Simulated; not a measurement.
# LaAl4: spectral function in the small cell's zone, part 2 of 2

Aim: the bands of LaAl4 unfolded onto the small cell's zone, to see what the superstructure does to them. Spin–orbit coupling is left out of the bands unless a step names it.

DFT, LDA+U, plane-wave PAW, default files, scalar-relativistic (the session's first sound run).

So far. Step 2 (Unfolding onto the small cell): At the Fermi level the DOS is 7.95 states/eV a cell, and on the broadened curves Al 3p holds 39 % of the total there.

## Step 3: The averaged parent cell

System of this step: LaAl4. The structure is tetragonal, space group I4/mmm (No. 139). Conventional cell: a = 4.374 Å, b = 4.374 Å, c = 11.138 Å, α = 90.00°, β = 90.00°, γ = 90.00°. Nearest to La lie 16 Al at 3.35 to 3.54 Å. Nearest to Al lie 8 Al at 2.65 to 3.09 Å and 4 La at 3.54 Å. Al has 5 Al at 2.57 to 2.65 Å and 4 La at 3.35 Å nearest. Farther neighbours are not listed. That group holds within 0.01 Å; judged at 0.001 Å it is Immm (No. 71).

The averaged small cell shows the bands without the superstructure.

The input, input.yaml:

```yaml
crystal:
  lattice:
    - [-2.187609, 2.1862343333, 5.568945]
    - [2.187609, -2.1862343333, 5.568945]
    - [2.187609, 2.1862343333, -5.568945]
  atoms:
    - { symbol: La, position: [0.0, 0.0, 0.0] }
    - { symbol: Al, position: [0.25, 0.75, 0.5] }
    - { symbol: Al, position: [0.61515733, 0.61515733, 0.0] }
    - { symbol: Al, position: [0.38484267, 0.38484267, 0.0] }
    - { symbol: Al, position: [0.75, 0.25, 0.5] }
kpoints:
  mp_grid: { grid: [12, 12, 12] }
  band_path:
    path:
      - [0.0, 0.0, 0.0]
      - [-0.000157, 0.000157, 0.5]
      - [0.249843, 0.250157, 0.25]
      - [-7.9e-05, 0.500079, 7.9e-05]
      - [0.0, 0.0, 0.0]
      - [0.5, 0.5, -0.5]
      - [0.288487, 0.711513, -0.288487]
    npoints: 11
scf:
  occupations: { method: fermi_dirac, width: 0.05 }
  n_extra_bands: 12
hamiltonian:
  xc: lda
  pseudopotentials: { kind: paw }
  hubbard: [{ species: La, l: f, u_eff: 6 }]
output:
  forces: true
  stress: true
  dos:
    projected: true
    de: 0.05
    e_range: [-30, 12]
    nscf_kmesh: { grid: [18, 18, 18] }
  fatbands: true
```

Launch:

```console
$ dft run input.yaml --threads 4 --pin off --max-ram 10240MiB --backend cpu --events-out ev --progress --plain --runs-dir out
```

It took 19 s on 4 threads of AMD EPYC 9R14 (Zen 4), shared host; peak memory 2.5 GiB; 75 s of CPU time.

Numbers from this step:

| Item | Value |
| --- | --- |
| free energy | -8128.9835 eV |
| energy at zero smearing | -8128.9737 eV |
| smearing term TS | 0.01953 eV |
| Fermi energy | 8.539 eV |
| symmetry operations | 8 |
| pressure | -2.873 GPa |
| DOS at the Fermi level | 2.689 states/eV/cell |

Electronic bands along the path, in eV, zero at the Fermi level; # counts the bands kept:

```tsv
point	#4	#5	#6	#7	#8	#9	#10	#11
Γ	-2.61	-2.60	-1.48	-1.45	0.42	0.43	0.68	1.72
0.45 of the way	-4.36	-2.44	-2.05	-1.90	1.15	1.52	1.93	2.04
X	-5.37	-3.53	-2.58	-2.09	0.68	1.15	1.56	2.33
0.55 of the way	-5.46	-3.34	-2.49	-2.16	-0.17	1.64	2.12	2.23
P	-5.52	-3.19	-2.32	-2.32	-0.53	1.84	1.85	2.93
0.45 of the way	-3.81	-2.90	-2.65	-2.01	-0.11	1.37	1.60	2.20
N	-4.01	-1.84	-1.07	-0.78	-0.52	0.27	0.90	0.93
0.45 of the way	-3.30	-2.10	-2.09	-0.83	-0.42	0.83	1.74	2.01
Γ	-2.61	-2.60	-1.48	-1.45	0.42	0.43	0.68	1.72
0.45 of the way	-2.47	-2.47	-2.27	-0.23	-0.05	0.34	0.34	1.80
M	-2.26	-2.26	-1.23	-0.49	0.13	0.14	1.49	1.70
0.45 of the way	-2.17	-1.54	-1.08	-1.00	0.37	0.73	1.01	1.07
S	-2.52	-1.92	-1.89	-0.28	-0.27	0.57	0.90	0.90
```

Of the projections kept (La s, La d, La f, Al s, Al p, not projected), the largest for each band there; the rest of the weight can lie on other orbitals:

```tsv
point	#4	#5	#6	#7	#8	#9	#10	#11
Γ	Al p 0.82	Al p 0.82	Al s 0.93	La d 0.73	Al p 0.92	Al p 0.92	Al p 0.78	La d 0.91
X	Al p 0.68	Al p 0.74	Al p 0.62	Al p 0.92	Al s 0.57	La d 0.30	Al p 0.44	La d 0.63
P	Al p 0.70	Al p 0.85	Al p 0.78	Al p 0.78	Al s 0.43	Al s 0.31	Al s 0.31	Al p 0.45
N	Al p 0.57	Al p 0.66	La d 0.66	Al p 0.94	Al p 0.95	La d 0.64	Al s 0.57	Al p 0.54
Γ	Al p 0.82	Al p 0.82	Al s 0.93	La d 0.73	Al p 0.92	Al p 0.92	Al p 0.78	La d 0.91
M	Al p 0.97	Al p 0.97	Al p 0.54	Al p 0.53	La d 0.58	La d 0.58	Al s 0.59	Al p 0.80
```

Maxima picked by a test of local sharpness, so broad peaks and shoulders can be missing; peaks within 0.45 eV of a curve's cut are left out. Valence peaks, by row, the first 40 of 56 rows:

```tsv
photon energy (eV)	binding energy (eV)	height (% of the maximum within 13 eV)	main shell	its share (%)
21.2	7.55	12.64	La 5d	64.84
21.2	6.8	25.18	La 5d	74.73
21.2	6.55	26	La 5d	73.57
21.2	5.05	25.55	La 5d	75.08
21.2	4.4	26.05	La 5d	78.22
21.2	3.45	26.36	La 5d	82.56
21.2	2.5	76.18	La 5d	92.66
21.2	1.9	97.2	La 5d	95.61
21.2	1.7	96.11	La 5d	96.45
21.2	0.75	43.69	La 5d	94.17
21.2	0.15	100	La 5d	94.61
40.8	16.95	1769	La 5p	99.13
40.8	7.6	25.28	Al 3s	53.99
40.8	6.8	40.79	Al 3s	47.06
40.8	6.6	43.93	Al 3s	48.09
40.8	5.05	43.91	Al 3s	40.13
40.8	4.4	42.41	Al 3s	35.32
40.8	3.5	41.83	Al 3p	38.19
40.8	2.5	90.22	La 5d	51.57
40.8	2.05	100	La 5d	58.1
40.8	0.75	44.12	La 5d	61.45
40.8	0.15	92.15	La 5d	67.66
400	16.95	1769	La 5p	98.87
400	7.6	38.09	Al 3s	69.18
400	6.6	63.03	Al 3s	64.71
400	5.05	61.67	Al 3s	55.16
400	4.4	57.87	Al 3s	49.98
400	3.5	53.55	Al 3s	37.44
400	3.05	50.27	Al 3p	42.66
400	2.5	93.08	Al 3p	47.33
400	2.1	98.6	Al 3p	46.72
400	0.7	48.61	La 5d	37.63
400	0.15	100	La 5d	42.98
1487	16.95	4144	La 5p	99.73
1487	7.6	34.78	Al 3s	74.65
1487	6.6	58.96	Al 3s	68.15
1487	5.05	54.01	Al 3s	62.04
1487	4.4	49.31	Al 3s	57.79
1487	3.5	43.1	Al 3s	45.83
1487	3.1	39.51	La 5d	44.6
```

Recipe: projected DOS times atomic cross section and asymmetry factor (linear light, 30° from the polarisation), occupied states only, Fermi edge at 77 K, a Lorentzian width of 0.05 eV growing by 0 eV per eV of binding energy, and a resolution of 0.15 eV. Curves are cut 10 eV under the photon energy, above any shell that the free atom's threshold puts out of reach, or at the lower edge of the window: 11.2 eV at 21.2 eV, 18.6 eV at 40.8 eV, 18.6 eV at 400 eV, 18.6 eV at 1486.7 eV and 18.6 eV at 8047.8 eV. Matrix elements of the solid and inelastic losses aren't modelled, nor non-dipole terms, which matter above 3 keV.

How the area divides among the shells (%):

```tsv
shell	21.2 eV	40.8 eV	400 eV	1486.7 eV	8047.8 eV
La 5p	0.0	56.8	52.2	74.2	88.7
La 5d	87.5	19.6	12.4	11.9	3.3
La 4f	0.3	0.9	3.0	0.4	0.0
Al 3s	8.2	10.2	18.0	10.7	6.5
Al 3p	3.4	12.3	13.7	2.2	0.2
```

At the Fermi level the DOS is 2.69 states/eV a cell, and on the broadened curves Al 3p holds 39 % of the total there.

## Step 4: With PBEsol

This step: DFT, PBEsol+U, plane-wave PAW, default files, scalar-relativistic.

System of this step: LaAl4. It takes space group Imm2 (No. 44, orthorhombic). Conventional cell: a = 4.375 Å, b = 13.117 Å, c = 11.138 Å, α = 90.00°, β = 90.00°, γ = 90.00°. Nearest to La lie 16 Al at 3.34 to 3.60 Å. La has 16 Al at 3.33 to 3.67 Å nearest. Nearest to Al lie 8 Al at 2.64 to 3.16 Å and 4 La at 3.49 to 3.54 Å. Al has 5 Al at 2.57 to 2.66 Å and 4 La at 3.33 to 3.36 Å nearest. Nearest to Al lie 5 Al at 2.57 to 2.66 Å and 4 La at 3.34 to 3.36 Å. Nearest to Al lie 8 Al at 2.65 to 3.09 Å and 4 La at 3.53 to 3.60 Å. Farther neighbours are not listed.

The run is repeated with PBEsol on the same cell, to see how much the levels hang on the functional.

The input, input.yaml:

```yaml
crystal:
  lattice:
    - [-2.187609, 6.558703, 5.568945]
    - [2.187609, -6.558703, 5.568945]
    - [2.187609, 6.558703, -5.568945]
  atoms:
    - { symbol: La, position: [0.336198, 0.003613, 0.332585] }
    - { symbol: La, position: [0.671028, 0.003613, 0.667415] }
    - { symbol: La, position: [0.990374, 0.990374, 0.0] }
    - { symbol: Al, position: [0.573941, 0.7473575, 0.8265835] }
    - { symbol: Al, position: [0.920774, 0.7473575, 0.1734165] }
    - { symbol: Al, position: [0.272309, 0.611011, 0.661298] }
    - { symbol: Al, position: [0.949713, 0.611011, 0.338702] }
    - { symbol: Al, position: [0.051147, 0.380486, 0.670661] }
    - { symbol: Al, position: [0.709825, 0.380486, 0.329339] }
    - { symbol: Al, position: [0.086598, 0.247322, 0.839276] }
    - { symbol: Al, position: [0.408046, 0.247322, 0.160724] }
    - { symbol: Al, position: [0.25449, 0.75449, 0.5] }
    - { symbol: Al, position: [0.751835, 0.251835, 0.5] }
    - { symbol: Al, position: [0.621308, 0.621308, 0.0] }
    - { symbol: Al, position: [0.391414, 0.391414, 0.0] }
kpoints:
  mp_grid: { grid: [8, 8, 8] }
scf:
  occupations: { method: fermi_dirac, width: 0.05 }
  n_extra_bands: 17
hamiltonian:
  xc: pbesol
  pseudopotentials: { kind: paw }
  hubbard: [{ species: La, l: f, u_eff: 6 }]
output:
  forces: true
  stress: true
  eigenstates:
    kpoints:
      - [0.0, 0.0, 0.0]
      - [0.03569186, -0.03569186, 0.07141736]
      - [0.07138371, -0.07138371, 0.14283471]
      - [0.10707557, -0.10707557, 0.21425207]
      - [0.14276743, -0.14276743, 0.28566943]
      - [0.17845929, -0.17845929, 0.35708679]
      # [... 46 more points ...]
      - [0.31492612, -0.31492613, -0.31492612]
      - [0.288487, -0.288487, -0.288487]
    e_range: [-9.0, 4.0]
    unfold: { supercell_matrix: [[2, 0, 1], [-1, 1, -1], [1, 0, 2]] }
```

Wall time 48 s (4 threads); peak memory 3 GiB.

This step gave:

| Property | Result |
| --- | --- |
| free energy | -24782.3707 eV |
| energy at zero smearing | -24782.3409 eV |
| smearing term TS | 0.05970 eV |
| Fermi energy | 8.674 eV |
| symmetry operations | 4 |
| pressure | -1.159 GPa |

A(k,E), total over k along the path and E. Zero: Fermi level.

Ten even steps from '0' (0.0 eV⁻¹) to '9' (5.4 eV⁻¹), each cell a mean:
```
125644100121145777551146421002
012353222202112101420002313333
222541012442242002202222573220
003514344113433123100100246632
343110441000013453232210201698
511012101000001310036677544322
020000000222221112330024233003
020000000000003543321110112321
522000000000014220014300222431
013532222101233245321221223245
422355333454240001233569852112
210001200124400000112121010000
011000022100120012210010001000
002200000000113420120100000100
554432000002021112114100000100
001245543122200000021100000022
000001345751000000200010000000
000000000012000002000001000000
000000122223310020000001101222
000000200000245400000000121001
000002000000000120000000000012
000120000000000002000000011210
```
Columns: k along the path (Å⁻¹) from 0 to 3.96; rows upwards: E (eV) from -8.7 to 3.25.

Peaks of A(k,E) at the labelled points: for each region the eleven nearest the zero at most, each over 6 % of that point's highest, and the highest may be left out; weight and spread sum the levels within three half widths or 0.3 eV, so near peaks share levels. Peaks of the spectral function, the first 40 of 58 rows:

```tsv
point	weight on	E (eV)	A (1/eV)	weight near the peak	rms spread of levels (eV)
Γ	total	-4.76	4.78	1.972	0.077
Γ	total	-4.64	4.778	1.972	0.077
Γ	total	-2.64	7.835	1.98	0.009
Γ	total	-1.46	7.423	1.993	0.028
Γ	total	0.42	6.748	2.92	0.111
Γ	total	1.72	4	1.006	0.031
Γ	total	3.3	3.806	0.951	0
X	total	-5.8	4.286	0.991	0
X	total	-5.44	6.584	1.982	0.039
X	total	-3.56	3.943	0.988	0
X	total	-2.62	3.695	0.997	0.046
X	total	-2.12	3.919	1.009	0.035
X	total	0.62	3.446	1.01	0.096
X	total	0.86	1.571	1.204	0.152
X	total	1.16	3.779	1.052	0.068
X	total	1.54	3.729	0.868	0
X	total	1.88	0.725	0.089	0.005
X	total	2.36	3.938	0.99	0.031
P	total	-6.76	4.007	0.991	0
P	total	-5.64	9.456	2.973	0.049
P	total	-3.22	3.996	0.988	0
P	total	-2.34	7.706	1.993	0.022
P	total	-0.52	3.819	0.983	0.015
P	total	1.78	4.26	1.823	0.103
P	total	1.92	3.686	1.998	0.134
P	total	2.92	3.749	1.018	0.047
N	total	-4.04	4.298	1.985	0.13
N	total	-1.84	4.015	0.99	0
N	total	-1.1	4.384	1.945	0.131
N	total	-0.84	4.462	2.934	0.227
N	total	-0.54	4.375	1.945	0.146
N	total	0.26	4.012	0.991	0.057
N	total	0.92	7.871	1.959	0.002
N	total	2.46	0.684	0.101	0.004
N	total	2.94	7.271	1.842	0.017
N	total	3.26	4.587	1.993	0.16
M	total	-2.6	4.491	1.989	0.148
M	total	-2.3	7.99	2.971	0.144
M	total	-1.22	4.072	0.989	0.005
M	total	-0.54	4.073	0.977	0
```

The largest force, 0.16 eV/Å, shows that the atoms would still move at this level, mesh and basis.

## Step 5: What came out

* least gap of the main run, on its meshes and path: under 0.05 eV or none
* weight of the stored levels near the edges (6 eV each way at most) held by levels of under half a state: 8 %, in 7.8 levels a point
* strongest listed peak within 13 eV of the zero, at 1486.7 eV: 0.1 eV binding, mostly La 5d
* strongest listed peak within 13 eV of the zero, at 21.2 eV: 0.1 eV binding, mostly La 5d

In words: In LaAl4, 84 % of the unfolded weight of the stored levels near the edges (6 eV each way at most) lies in levels of weight 0.8 or more, which follow one band of the small cell, and 8 % in levels under 0.5; close or degenerate levels can share a band's weight without a visible splitting, and the cell has no clear gap on its mesh. At 21.2 eV the valence spectrum has its highest listed peaks within 10.8 eV at 0.1 eV (La 5d), 0.8 eV (La 5d), 1.8 eV (La 5d), 4.4 eV (La 5d) and 6.7 eV (La 5d). At 1486.7 eV the valence spectrum has its highest listed peaks within 13 eV at 0.1 eV (La 5d), 1.9 eV (La 5d), 2.5 eV (La 5d), 5.0 eV (Al 3s) and 6.7 eV (Al 3s), and the deeper La 5p line at 16.9 eV is higher still (without the spin–orbit splitting that a measurement shows). The shell named is the one with most of the intensity, cross sections included, not always the one with most states there. The structure comes from a computed Materials Project entry, not from a measurement. Spin–orbit coupling is left out, which matters for the heavy atoms here. The small cell is a construct: the lattice that results if the sites told apart by the superstructure are taken as alike. No such crystal need exist. Point labels of the unfolded spectra are those of the small cell's ideal zone; band tables of other cells use their own zones, and a strained cell shifts the points a little. In an ordered cell, fractional weights come from the new period, which folds the small cell's bands onto each other and mixes them.

[Logs are printed without paths, hosts, clocks, repeated set-up lines and the standing remarks that a program may print on its own settings, such as how far it seeks lower states.]

[Hosts, paths, dates, database ids (printed as entryN), source tags and the programs' standing remarks are cut or masked in the printed files.]

[Maps of the electrostatic potential energy from the program leave out the sawtooth potential of an applied field or a dipole correction, so their vacuum need not be flat; work functions include it.]
